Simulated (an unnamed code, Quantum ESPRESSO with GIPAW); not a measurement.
## 1H and 23Na NMR of NaOH, calculated

The task is to compute NMR shifts of NaOH site by site and to simulate its spectra.

Program: Quantum ESPRESSO with GIPAW 8.0dev (patched build). Level of theory: DFT, PBEsol, plane-wave PAW (pslibrary 1.0.0 recipes), scalar-relativistic, GIPAW; a patched development version of the program. Results are calculated unless marked as measured.

## Step 1: Set-up

The structure is tetragonal, space group P4/nmm (No. 129). The conventional cell has a = 4.410 Å, b = 4.410 Å, c = 3.215 Å, α = 90.00°, β = 90.00°, γ = 90.00°. Nearest to Na lie 4 O at 2.33 Å. Nearest to O lie 2 H at 0.98 to 2.24 Å and 4 Na at 2.33 Å. H has 1 O at 0.98 Å nearest. Farther neighbours and most contacts between anions are not listed.

Coordinates:

```cif
data_structure
_symmetry_space_group_name_H-M 'P4/nmm:1'
_symmetry_Int_Tables_number 129
_cell_length_a 4.4103
_cell_length_b 4.4103
_cell_length_c 3.2154
_cell_angle_alpha 90.000
_cell_angle_beta 90.000
_cell_angle_gamma 90.000
_cell_volume 62.54
loop_
_atom_site_label
_atom_site_type_symbol
_atom_site_symmetry_multiplicity
_atom_site_Wyckoff_symbol
_atom_site_fract_x
_atom_site_fract_y
_atom_site_fract_z
_atom_site_occupancy
Na1 Na 2 a 0.50000 0.50000 0.00000 1
O1 O 2 c 0.50000 0.00000 0.76629 1
H1 H 2 c 0.50000 0.00000 0.46268 1
```

The cell is a computed entry of the Materials Project; it need not be the form that is stable at ambient conditions.

This structure had its atoms relaxed beforehand (DFT, PBEsol, plane-wave PAW (pslibrary 1.0.0 recipes), Quantum ESPRESSO with GIPAW), starting from the database entry, since shieldings follow bond lengths closely.

## Step 2: The SCF step

First the ground state. The response equations take the occupied wavefunctions as exact, so conv_thr is set much tighter than for an energy. No empty states are asked for: the response is solved without them. The mesh has a spacing of 0.29 Å⁻¹ at most. The PAW files were made with ld1.x from the pslibrary 1.0.0 recipes, with GIPAW reconstruction switched on.

Input file run_scf.py:

```python
from ase import Atoms
from ase.calculators.espresso import Espresso, EspressoProfile

atoms = Atoms(
    ['Na', 'Na', 'O', 'O', 'H', 'H'],
    cell=[
        [4.41034672, 0.00000000, 0.00000000],
        [0.00000000, 4.41034672, 0.00000000],
        [0.00000000, 0.00000000, 3.21539271],
    ],
    scaled_positions=[
        [0.50000000, 0.50000000, 0.00000000],
        [0.00000000, 0.00000000, 0.00000000],
        [0.50000000, 0.00000000, 0.76629016],
        [0.00000000, 0.50000000, 0.23370984],
        [0.50000000, 0.00000000, 0.46267572],
        [0.00000000, 0.50000000, 0.53732428],
    ],
    pbc=True,
)
atoms.calc = Espresso(
    profile=EspressoProfile(command='mpirun -np 4 pw.x -nk 4', pseudo_dir='./'),
    pseudopotentials={
        'Na': 'Na.pbesol-spn-kjpaw_psl.1.0.0-gipaw.UPF',
        'O': 'O.pbesol-n-kjpaw_psl.1.0.0-gipaw.UPF',
        'H': 'H.pbesol-kjpaw_psl.1.0.0-gipaw.UPF',
    },
    input_data={
        'control': {'calculation': 'scf', 'prefix': 'x', 'outdir': './tmp/'},
        'system': {'ecutwfc': 75, 'ecutrho': 450, 'nbnd': 16},
        'electrons': {'conv_thr': 1.0e-10, 'mixing_beta': 0.7, 'electron_maxstep': 100},
    },
    kpts=(5, 5, 7),
    koffset=(1, 1, 1),
)
print('energy', atoms.get_potential_energy(), 'eV')
```

ASE writes espresso.pwi from it and starts pw.x, whose log goes to espresso.pwo.

Input file espresso.pwi:

```
&CONTROL
   calculation      = 'scf'
   outdir           = './tmp/'
   prefix           = 'x'
   pseudo_dir       = './'
/
&SYSTEM
   nbnd             = 16
   ecutwfc          = 75
   ecutrho          = 450
   ntyp             = 3
   nat              = 6
   ibrav            = 0
/
&ELECTRONS
   electron_maxstep = 100
   conv_thr         = 1e-10
   mixing_beta      = 0.7
/
&IONS
/
&CELL
/
&FCP
/
&RISM
/
ATOMIC_SPECIES
Na 22.98976928 Na.pbesol-spn-kjpaw_psl.1.0.0-gipaw.UPF
O 15.999 O.pbesol-n-kjpaw_psl.1.0.0-gipaw.UPF
H 1.008 H.pbesol-kjpaw_psl.1.0.0-gipaw.UPF

K_POINTS automatic
5 5 7  1 1 1

CELL_PARAMETERS angstrom
4.41034672000000 0.00000000000000 0.00000000000000
0.00000000000000 4.41034672000000 0.00000000000000
0.00000000000000 0.00000000000000 3.21539271000000

ATOMIC_POSITIONS angstrom
Na 2.2051733600 2.2051733600 0.0000000000  
Na 0.0000000000 0.0000000000 0.0000000000  
O 2.2051733600 0.0000000000 2.4639237942  
O 0.0000000000 2.2051733600 0.7514689158  
H 2.2051733600 0.0000000000 1.4876841372  
H 0.0000000000 2.2051733600 1.7277085728
```

Run with:

```bash
$ python run_scf.py
```

The program printed:

```text
Warning: card &CELL ignored
Warning: card &FCP ignored
Warning: card &RISM ignored

     using ibrav=0 with symmetry is DISCOURAGED, use correct ibrav instead

     bravais-lattice index     =            0
     lattice parameter (alat)  =       8.3343  a.u.
     unit-cell volume          =     422.0618 (a.u.)^3
     number of atoms/cell      =            6
     number of atomic types    =            3
     number of electrons       =        32.00
     number of Kohn-Sham states=           16
     kinetic-energy cutoff     =      75.0000  Ry
     charge density cutoff     =     450.0000  Ry
     scf convergence threshold =      1.0E-10
     mixing beta               =       0.7000
     number of iterations used =            8  plain     mixing
     Exchange-correlation= SLA-PW-PSX-PSC
                           (   1   4  10   8   0   0   0)
[...]
Na                9.00    22.98977     Na( 1.00)
     O                 6.00    15.99900     O ( 1.00)
     H                 1.00     1.00800     H ( 1.00)

     16 Sym. Ops., with inversion, found ( 8 have fractional translation)
[...]
number of k points=    24
[...]
Dense  grid:    67893 G-vectors     FFT dimensions: (  60,  60,  45)

     Smooth grid:    36993 G-vectors     FFT dimensions: (  48,  48,  36)

     Initial potential from superposition of free atoms

     starting charge      31.9871, renormalised to      32.0000
     Starting wfcs are   20 randomized atomic wfcs

     Self-consistent Calculation

     iteration #  1     ecut=    75.00 Ry     beta= 0.70
     Davidson diagonalization with overlap
     ethr =  1.00E-02,  avg # of iterations =  2.0

     total energy              =    -301.17860993 Ry
     estimated scf accuracy    <       1.18195454 Ry

     iteration #  2     ecut=    75.00 Ry     beta= 0.70
     Davidson diagonalization with overlap
     ethr =  3.69E-03,  avg # of iterations =  5.8

     total energy              =    -301.64308551 Ry
     estimated scf accuracy    <       1.28798240 Ry

     iteration #  3     ecut=    75.00 Ry     beta= 0.70
     Davidson diagonalization with overlap
     ethr =  3.69E-03,  avg # of iterations =  2.0

     total energy              =    -301.51500892 Ry
     estimated scf accuracy    <       0.31226292 Ry

[...]
total energy              =    -301.83767339 Ry
[...]
iteration # 33     ecut=    75.00 Ry     beta= 0.70
     Davidson diagonalization with overlap
     ethr =  1.58E-12,  avg # of iterations =  5.0

     total energy              =    -301.83767339 Ry
     estimated scf accuracy    <          1.4E-09 Ry

     iteration # 34     ecut=    75.00 Ry     beta= 0.70
     Davidson diagonalization with overlap
     ethr =  1.58E-12,  avg # of iterations =  5.1

     End of self-consistent calculation
     [one-electron energies left out]

!    total energy              =    -301.83767339 Ry
     total all-electron energy =      -950.828429 Ry
     estimated scf accuracy    <          8.8E-12 Ry

     The total energy is the sum of the following terms:
     one-electron contribution =    -168.56959027 Ry
     hartree contribution      =      98.17965797 Ry
     xc contribution           =     -45.14256854 Ry
     ewald contribution        =    -139.45237579 Ry
     one-center paw contrib.   =     -46.85279676 Ry

     convergence has been achieved in  34 iterations
[...]
JOB DONE.
```

It took 45 s on 4 MPI ranks of AMD EPYC 7R43, shared host; peak memory 0.41 GiB.

It converged in 34 cycles to an estimated accuracy of 9e-12 Ry, on 24 irreducible k-points.

## Step 3: Magnetic response

The job finds the current that a weak uniform field induces (applied as a long wave, q_gipaw) and the field that this current makes at each nucleus. On atoms with p or d valence electrons much of the paramagnetic part arises close to the nucleus, where the PAW partial waves rebuild the true states. pawproj makes the reconstruction use the PAW data sets' own projectors.

Input file nmr.in:

```
&inputgipaw
  job = 'nmr'
  prefix = 'x'
  tmp_dir = './tmp/'
  restart_mode = 'from_scratch'
  verbosity = 'low'
  q_gipaw = 0.01
  spline_ps = .true.
  conv_threshold = 1.0d-14
  use_nmr_macroscopic_shape = .false.
  pawproj(1) = .true.
  pawproj(2) = .true.
  pawproj(3) = .true.
/
```

Run with:

```bash
$ mpirun -np 4 gipaw.x -in nmr.in > nmr.out
```

The program printed:

```text
[banner, memory and clock lines left out]
[a note of our patched build left out]

     Parallelizing q-star over 1 images

     IMPORTANT: XC functional enforced from input :
     Exchange-correlation= PBESOL
                           (   1   4  10   8   0   0   0)
     Any further DFT definition will be discarded
     Please, verify this is what you really want

[...]
projs nearly linearly dependent: l=0  n1,n2= 1, 2  s=  0.99970544
[...]
alpha_pv=     97.2693 eV

     spline_ps is .false., expect some extrapolation errors

     q-space interpolation up to    90.00 Rydberg

     GIPAW job: nmr
     NMR macroscopic correction: no
[...]
Computing the magnetic susceptibility     isolve=0    ethr=  0.1000E-13
     Starting from scratch
     k-point #    1 of    24      pool #  1    cpu time:       1.9
[...]
End of magnetic susceptibility calculation

     f-sum rule (1st term):
           -25.6327          0.0000          0.0000
             0.0000        -25.6327          0.0000
             0.0000          0.0000        -25.7192

     f-sum rule (2nd term):
            -1.1420          0.0000          0.0000
             0.0000         -1.1420          0.0000
             0.0000          0.0000         -1.0555

     f-sum rule (should be   -26.7714):
           -26.7747          0.0000          0.0000
             0.0000        -26.7747          0.0000
             0.0000          0.0000        -26.7748

[... susceptibilities left out ...]
     Contributions to the NMR chemical shifts: -------------------------------

     Macroscopic shape contribution in ppm:                    0.00
             0.0000          0.0000          0.0000
             0.0000          0.0000          0.0000
             0.0000          0.0000          0.0000

     Core contribution in ppm:

     Atom  1  Na  pos: (  0.500000  0.500000  0.000000)  core sigma:         376.66
     Atom  2  Na  pos: (  0.000000  0.000000  0.000000)  core sigma:         376.66
     Atom  3  O   pos: (  0.500000  0.000000  0.558669)  core sigma:         270.50
     Atom  4  O   pos: (  0.000000  0.500000  0.170388)  core sigma:         270.50
     Atom  5  H   pos: (  0.500000  0.000000  0.337317)  core sigma:           0.00
     Atom  6  H   pos: (  0.000000  0.500000  0.391740)  core sigma:           0.00

     Bare contribution in ppm:

     Atom  1  Na  pos: (  0.500000  0.500000  0.000000)  bare sigma:         122.66
[...]
Atom  2  Na  pos: (  0.000000  0.000000  0.000000)  bare sigma:         122.66
[...]
Atom  3  O   pos: (  0.500000  0.000000  0.558669)  bare sigma:          77.05
[...]
Atom  4  O   pos: (  0.000000  0.500000  0.170388)  bare sigma:          77.05
[...]
Atom  5  H   pos: (  0.500000  0.000000  0.337317)  bare sigma:          22.70
[...]
Atom  6  H   pos: (  0.000000  0.500000  0.391740)  bare sigma:          22.70
[...]
Diamagnetic contribution in ppm:

     Atom  1  Na  pos: (  0.500000  0.500000  0.000000)  dia sigma:         108.02
[...]
Atom  2  Na  pos: (  0.000000  0.000000  0.000000)  dia sigma:         108.02
[...]
Atom  3  O   pos: (  0.500000  0.000000  0.558669)  dia sigma:          17.62
[...]
Atom  4  O   pos: (  0.000000  0.500000  0.170388)  dia sigma:          17.62
[...]
Atom  5  H   pos: (  0.500000  0.000000  0.337317)  dia sigma:           1.04
[...]
Atom  6  H   pos: (  0.000000  0.500000  0.391740)  dia sigma:           1.04
[...]
Paramagnetic contribution in ppm:

     Atom  1  Na  pos: (  0.500000  0.500000  0.000000)  para sigma:         563.52
[...]
Atom  2  Na  pos: (  0.000000  0.000000  0.000000)  para sigma:         563.52
[...]
Atom  3  O   pos: (  0.500000  0.000000  0.558669)  para sigma:         123.21
[...]
Atom  4  O   pos: (  0.000000  0.500000  0.170388)  para sigma:         123.21
[...]
Atom  5  H   pos: (  0.500000  0.000000  0.337317)  para sigma:           0.00
[...]
Atom  6  H   pos: (  0.000000  0.500000  0.391740)  para sigma:           0.00
[...]
Paramagnetic US occ-occ contribution in ppm:

     Atom  1  Na  pos: (  0.500000  0.500000  0.000000)  para_oo sigma:          -2.21
[...]
Atom  2  Na  pos: (  0.000000  0.000000  0.000000)  para_oo sigma:          -2.21
[...]
Atom  3  O   pos: (  0.500000  0.000000  0.558669)  para_oo sigma:          -0.75
[...]
Atom  4  O   pos: (  0.000000  0.500000  0.170388)  para_oo sigma:          -0.75
[...]
Atom  5  H   pos: (  0.500000  0.000000  0.337317)  para_oo sigma:           0.00
[...]
Atom  6  H   pos: (  0.000000  0.500000  0.391740)  para_oo sigma:           0.00
[...]
Paramagnetic US L_R Q_R contribution in ppm:

     Atom  1  Na  pos: (  0.500000  0.500000  0.000000)  para_lq sigma:        -662.55
[...]
Atom  2  Na  pos: (  0.000000  0.000000  0.000000)  para_lq sigma:        -662.55
[...]
Atom  3  O   pos: (  0.500000  0.000000  0.558669)  para_lq sigma:        -215.88
[...]
Atom  4  O   pos: (  0.000000  0.500000  0.170388)  para_lq sigma:        -215.88
[...]
Atom  5  H   pos: (  0.500000  0.000000  0.337317)  para_lq sigma:           0.00
[...]
Atom  6  H   pos: (  0.000000  0.500000  0.391740)  para_lq sigma:           0.00
[...]
Total NMR chemical shifts in ppm: ---------------------------------------
     (adopting the Simpson convention for anisotropy and asymmetry)-----------

     Atom  1  Na  pos: (  0.500000  0.500000  0.000000)  Total sigma:         506.10
           516.2671         -0.0000         -0.0000
             0.0000        516.2671          0.0000
            -0.0000         -0.0000        485.7697

     Na      1    anisotropy:    -30.50    eta:    0.0000
[...]
Atom  2  Na  pos: (  0.000000  0.000000  0.000000)  Total sigma:         506.10
[... its tensor is left out ...]
     Atom  3  O   pos: (  0.500000  0.000000  0.558669)  Total sigma:         271.74
           261.3695         -0.0000         -0.0000
             0.0000        261.3695         -0.0000
             0.0000          0.0000        292.4895

     O       3    anisotropy:     31.12    eta:    0.0000
[...]
Atom  4  O   pos: (  0.000000  0.500000  0.170388)  Total sigma:         271.74
[... its tensor is left out ...]
     Atom  5  H   pos: (  0.500000  0.000000  0.337317)  Total sigma:          23.73
            17.0766         -0.0000          0.0000
             0.0000         17.0766          0.0000
             0.0000         -0.0000         37.0481

     H       5    anisotropy:     19.97    eta:    0.0000
[...]
Atom  6  H   pos: (  0.000000  0.500000  0.391740)  Total sigma:          23.73
[... its tensor is left out ...]
```

Elapsed: 6.6 min, on 4 MPI ranks; peak memory 0.33 GiB.

The f-sum rule is met to 0.0034 of 26.8 (0.01 %). Converged shieldings require that this miss be small, but a small miss does not prove them.

From the symmetric part of each tensor, with principal values σ11 ≤ σ22 ≤ σ33: σ_iso is their mean, the span is σ33 − σ11 and the skew 3(σ_iso − σ22)/span. (gipaw.x prints an anisotropy in another convention.)

```tsv
site	atom no.	atoms in cell	σ_iso (ppm)	span (ppm)	skew
Na	1	2	506.1	30.5	-1.00
O	3	2	271.7	31.1	1.00
H	5	2	23.73	19.97	1.00
```

The macroscopic shape term is switched off. For a spherical sample the valence susceptibility of this run would add about 8 ppm to every site, a rough estimate, since the susceptibility converges slowly and lacks part of the PAW terms. Differences within the crystal don't depend on it, but shieldings of different compounds can't be compared to better than a few ppm without it.

An axis of order three or more runs through Na, O and H, so two principal values coincide and the skew is ±1. In this run the largest span is that of O (site symmetry 4mm), with principal values 261.4, 261.4 and 292.5 ppm. On O the most shielded direction lies along its short bond to H: a field along the bond can't mix the bonding orbital with those across it, so the paramagnetic term is smallest there. On H the most shielded direction lies along its short bond to O.

How the isotropic values are made up (ppm). The core part is that of the free atom's core; bare is the current of the smooth valence states; the last two are what the PAW spheres add to the diamagnetic and the paramagnetic current:

```tsv
site	core	bare	reconstruction, dia	reconstruction, para
Na	376.7	122.7	108.0	-101.2
O	270.5	77.0	17.6	-93.4
H	0.0	22.7	1.0	0.0
```

(Part 1 of 2 ends here.)

[Banner, clock, file and message-heading lines were taken out of the pw.x and gipaw.x logs.]

[Logs are printed without paths, hosts, clocks, repeated set-up lines and the standing remarks that a program may print on its own settings, such as how far it seeks lower states.]

[Hosts, paths, dates, database ids (printed as entryN), source tags and the programs' standing remarks are cut or masked in the printed files.]

[Where no reference line passes its bar on scatter, no shift is given, so a measured shift of this compound may stand uncompared.]
